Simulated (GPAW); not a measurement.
**Dielectric function and optical constants of Sb2Au**

Aim: the dielectric function of Sb2Au, and the optical constants that follow from it.

Method: DFT, revPBE, plane-wave PAW (GPAW data sets), scalar-relativistic, RPA, optical limit, in GPAW 26.7.0.

Most raw output is cut from this account.

## (1) The starting structure

The structure is cubic, space group Fm-3m (No. 225). The conventional cell has a = 6.656 Å, b = 6.656 Å, c = 6.656 Å, α = 90.00°, β = 90.00°, γ = 90.00°. Nearest to Au lie 8 Sb at 2.88 Å. Nearest to Sb lie 4 Au at 2.88 Å. Farther neighbours are not listed.

## (2) Ground state

First the ground state: is it a metal or has it a gap?

This step: DFT, revPBE, plane-wave PAW (GPAW data sets), scalar-relativistic, ground state (GPAW 26.7.0).

gs.py

```python
from ase import Atoms
from ase.dft.bandgap import bandgap
from gpaw import GPAW, PW, FermiDirac

atoms = Atoms(['Au', 'Sb', 'Sb'],
              cell=[[0.00000000, 3.32800000, 3.32800000],
                    [3.32800000, 0.00000000, 3.32800000],
                    [3.32800000, 3.32800000, 0.00000000]],
              scaled_positions=[[0.00000000, 0.00000000, 0.00000000],
                                [0.75000000, 0.75000000, 0.75000000],
                                [0.25000000, 0.25000000, 0.25000000]],
              pbc=[True, True, True])
atoms.calc = GPAW(mode=PW(400), xc='revPBE', kpts={'size': (6, 6, 6), 'gamma': True},
                  occupations=FermiDirac(0.05), maxiter=150, txt='gs.txt')
print('energy (eV)', atoms.get_potential_energy())
print('Fermi level (eV)', atoms.calc.get_fermi_level())
print('valence electrons', atoms.calc.get_number_of_electrons())
print('gap (eV)', bandgap(atoms.calc, output=None)[0])
print('direct gap (eV)', bandgap(atoms.calc, direct=True, output=None)[0])
atoms.calc.write('gs.gpw')
```

Command:

```sh
> OMP_NUM_THREADS=1 python gs.py
```

The job ended after 12 s (1 thread of Arm Neoverse V2, shared host; peak memory 0.16 GiB).

Read-outs, printed or worked out from the files:

- energy: -10.15 eV
- Fermi energy: 8.844 eV
- electrons: 41

There are states at the Fermi level within the smearing, so the occupations stay smeared and the carriers get a Drude term.

## (3) Bands for the response

At the fixed density, many empty bands are solved on the mesh of the response, since the spectrum sums over them.

This step: DFT, revPBE, plane-wave PAW (GPAW data sets), scalar-relativistic, bands at fixed density (GPAW 26.7.0).

nscf.py

```python
from ase.dft.bandgap import bandgap
from gpaw import GPAW, FermiDirac

calc = GPAW('gs.gpw').fixed_density(kpts={'size': (12, 12, 12), 'gamma': True}, nbands=46, convergence={'bands': 40},
                                    occupations=FermiDirac(0.05), txt='nscf.txt')
print('gap (eV)', bandgap(calc, output=None)[0])
print('direct gap (eV)', bandgap(calc, direct=True, output=None)[0])
calc.write('full.gpw', mode='all')
```

Command:

```sh
> OMP_NUM_THREADS=1 python nscf.py
```

Elapsed: 2.2 min, on 1 thread; peak memory 0.25 GiB.

## (4) Dielectric function, RPA

Transitions between filled and empty bands, summed over the zone, give the optical response, so mesh, band count and broadening shape it.

The induced potential is part of this response.

This step: DFT, revPBE, plane-wave PAW (GPAW data sets), scalar-relativistic, RPA, optical limit (GPAW 26.7.0).

df.py

```python
from gpaw.response.df import DielectricFunction

df = DielectricFunction('full.gpw', frequencies={'type': 'nonlinear', 'domega0': 0.03, 'omega2': 8},
                        ecut=30,
                        eta=0.1,
                        nbands=40,
                        rate=0.1,
                        txt='df.txt')
for direction in ['x']:
    df.get_dielectric_function(xc='RPA', direction=direction, filename=f'df_{direction}.csv')
```

Command:

```sh
> OMP_NUM_THREADS=1 python df.py
```

Wall time 24 s (1 thread); peak memory 0.28 GiB.

Some rows of df_x.csv (energy; Re and Im without local fields; Re and Im with them):

```text
0.000000, 8458.258862, 0.000000, 8457.153043, 0.000000
0.460735, -324.816409, 192.464814, -326.183528, 192.210710
0.943989, -63.789709, 46.249575, -65.728608, 45.927913
1.451455, -31.629646, 34.561747, -32.964651, 33.666935
1.984998, -16.732315, 29.164643, -17.464102, 27.589847
2.546682, -20.013422, 14.992993, -21.110960, 14.373613
3.138794, -8.094167, 12.751767, -8.805293, 10.690270
3.763875, -6.076012, 15.961878, -5.287951, 12.910428
4.424758, -10.063106, 8.251565, -8.895452, 8.129936
5.124608, -6.918406, 7.373667, -5.742899, 7.079914
5.866977, -6.076083, 4.130794, -5.723669, 4.323313
6.655862, -4.569048, 2.829187, -4.576597, 2.838844
7.495775, -3.675534, 2.595770, -3.614758, 2.495631
8.391833, -2.726216, 1.883193, -2.590693, 1.737928
9.349861, -2.205465, 1.208699, -2.116637, 1.150168
10.376517, -1.366496, 1.028392, -1.281796, 0.898980
11.479449, -1.014680, 1.010370, -0.879206, 0.855489
12.667487, -0.775087, 0.942321, -0.619950, 0.852448
13.950874, -0.588926, 0.712932, -0.395042, 0.656611
15.341572, -0.376610, 0.501528, -0.373208, 0.594408
16.853625, -0.214782, 0.455848, -0.142569, 0.427011
```

Sum at mesh points, not converged in k. Im ε, E ∥ x against photon energy; read off at these points:

```csv
photon energy (eV),"Im ε, E ∥ x"
0.50,155
1.00,44.5
1.14,50.4
1.50,33.8
2.00,27.6
2.50,16.8
3.00,10.8
3.50,11.6
4.00,14.8
4.50,7.55
5.00,6.31
5.50,5.17
6.00,4.29
6.50,3.01
7.00,2.58
7.50,2.49
8.00,1.96
8.50,1.77
9.00,1.47
9.50,1.11
10.00,0.849
10.50,0.962
11.00,0.879
11.50,0.856
12.00,0.773
12.50,0.889
13.00,0.792
13.50,0.774
14.00,0.657
14.50,0.761
15.00,0.672
15.50,0.549
16.00,0.523
16.50,0.477
```

Values under 1 per cm are given as 1; sum at mesh points, not converged in k. The absorption coefficient, E ∥ x by photon energy:

| photon energy (eV) | absorption coefficient, E ∥ x (1/cm) |
| --- | --- |
| 1.01 | 7.9e5 |
| 1.99 | 1.0e6 |
| 3.02 | 1.0e6 |
| 3.98 | 1.4e6 |
| 4.98 | 1.3e6 |
| 6.02 | 1.5e6 |
| 6.99 | 1.4e6 |
| 8.03 | 1.5e6 |
| 9.02 | 1.5e6 |
| 10.03 | 1.3e6 |
| 11.03 | 1.2e6 |
| 12.02 | 1.1e6 |
| 13.00 | 1.1e6 |
| 14.04 | 1.1e6 |
| 14.96 | 1.2e6 |
| 16.03 | 1.0e6 |

The reflectivity at normal incidence, E ∥ x has structure finer than the step of the table below, so its rows give means over 0.5 eV, whole bins alone (the curve runs from 0.305 to 17.0 eV). Peaks (eV: height): 2.59: 80.4, 4.20: 70.1, 6.49: 69.2, 15.44: 35.5.

Sum at mesh points, not converged in k. Table of reflectivity at normal incidence, E ∥ x by photon energy; means over each step:

photon energy (eV), reflectivity at normal incidence, E ∥ x (%) and a bar from the least value:
```
      1.0       85.5 ##############################
      1.5       80.0 ###########################
      2.0       73.5 ########################
      2.5       77.4 ##########################
      3.0       67.3 ####################
      3.5       56.8 ###############
      4.0       63.5 ##################
      4.5       68.4 #####################
      5.0       61.2 #################
      5.5       63.9 ###################
      6.0       63.9 ###################
      6.5       66.9 ####################
      7.0       63.1 ##################
      7.5       62.0 ##################
      8.0       62.7 ##################
      8.5       59.8 #################
      9.0       61.6 ##################
      9.5       62.8 ##################
     10.0       61.0 #################
     10.5       53.3 #############
     11.0       49.4 ###########
     11.5       45.5 #########
     12.0       42.8 ########
     12.5       36.7 ####
     13.0       36.7 ####
     13.5       36.1 ####
     14.0       33.4 ###
     14.5       28.1 
     15.0       33.2 ###
     15.5       35.0 ####
     16.0       30.8 #
     16.5       30.5 #
```

Sum at mesh points, not converged in k. The loss function −Im 1/ε at q → 0, E ∥ x by energy loss; read off at these points:

energy loss (eV), loss function −Im 1/ε at q → 0, E ∥ x and a bar:
```
      1.0       0.01 
      2.0       0.03 
      3.0       0.06 #
      4.0       0.05 #
      5.0       0.09 ##
      6.0       0.10 ##
      7.0       0.13 ##
      8.0       0.15 ###
      9.0       0.19 ###
     10.0       0.27 #####
     11.0       0.48 #########
     12.0       0.69 ############
     13.0       0.85 ###############
     14.0       1.14 #####################
     14.2       1.23 ######################
     15.0       1.12 ####################
     16.0       1.65 ##############################
```

Sum at mesh points, not converged in k. Im ε, E ∥ x against photon energy; read off at these points:

```csv
photon energy (eV),without local fields,with local fields
0.50,156,155
1.00,45.1,44.5
1.14,51.5,50.4
1.50,34.8,33.8
2.00,29.1,27.6
2.50,17.3,16.8
3.00,12.8,10.8
3.50,14.3,11.6
3.89,17.5,14.5
4.00,16.0,14.8
4.50,7.59,7.55
5.00,6.89,6.31
5.50,4.90,5.17
6.00,4.13,4.29
6.50,2.85,3.01
7.00,2.67,2.58
7.50,2.59,2.49
8.00,2.09,1.96
8.50,1.91,1.77
9.00,1.52,1.47
9.50,1.17,1.11
10.00,0.971,0.849
10.50,1.10,0.962
11.00,0.980,0.879
11.50,1.00,0.856
12.00,0.871,0.773
12.50,0.998,0.889
13.00,0.899,0.792
13.50,0.831,0.774
14.00,0.725,0.657
14.50,0.647,0.761
15.00,0.522,0.672
15.50,0.498,0.549
16.00,0.526,0.523
16.50,0.498,0.477
```

From ε follow the optical constants at some laser and lamp lines:

| wavelength (nm) | n | k | R (%) | 1/α |
| --- | --- | --- | --- | --- |
| 1550 | 2.97 | 10.316 | 90.3 | 12 nm |
| 1064 | 3.43 | 7.326 | 81.3 | 12 nm |
| 532 | 2.20 | 4.929 | 74.5 | 8.6 nm |
| 450 | 1.21 | 3.899 | 75.9 | 9.2 nm |
| 405 | 1.64 | 3.398 | 64.6 | 9.5 nm |
| 365 | 1.83 | 2.943 | 56.1 | 9.9 nm |
| 193 | 0.71 | 2.436 | 68.0 | 6.3 nm |

A polished face would reflect 75 % of daylight and look light grey (CIE x = 0.308, y = 0.329 under D65).

## (5) Summary of results

What this shows: At this level (revPBE, RPA) Sb2Au is a metal. The mesh is too coarse to trust the carriers' weight, the reflectivity or the colour to better than tens of per cent. A polished face would reflect 75 % of daylight and look light grey (CIE x = 0.308, y = 0.329 under D65). The carriers' damping of 0.1 eV is typed, not computed; it shapes the response at the lowest energies. Spin-orbit coupling is left out although heavy atoms are present. The curves end at 17 eV, about where the summed bands run out. In this version of GPAW the matrix elements of the optical limit are incomplete, which can lower ε − 1 by up to a tenth where first-row anions or d states rule, and shift it by more in d metals. GPAW's carrier term has the form −ωp²/(ω + i·rate)², which damps like twice the rate and fails at low energy, so the curves leave the lowest energies out. The sum runs over mesh points 0.14 Å⁻¹ apart with no interpolation, so peaks are partly noise of the mesh, and the Drude plasma energy, a sum over the Fermi surface, isn't converged.

[Machine, clock and banner lines and Python warnings are left out of the logs.]

[Logs are printed without paths, hosts, clocks, repeated set-up lines and the standing remarks that a program may print on its own settings, such as how far it seeks lower states.]

[Hosts, paths, dates, database ids (printed as entryN), source tags and the programs' standing remarks are cut or masked in the printed files.]
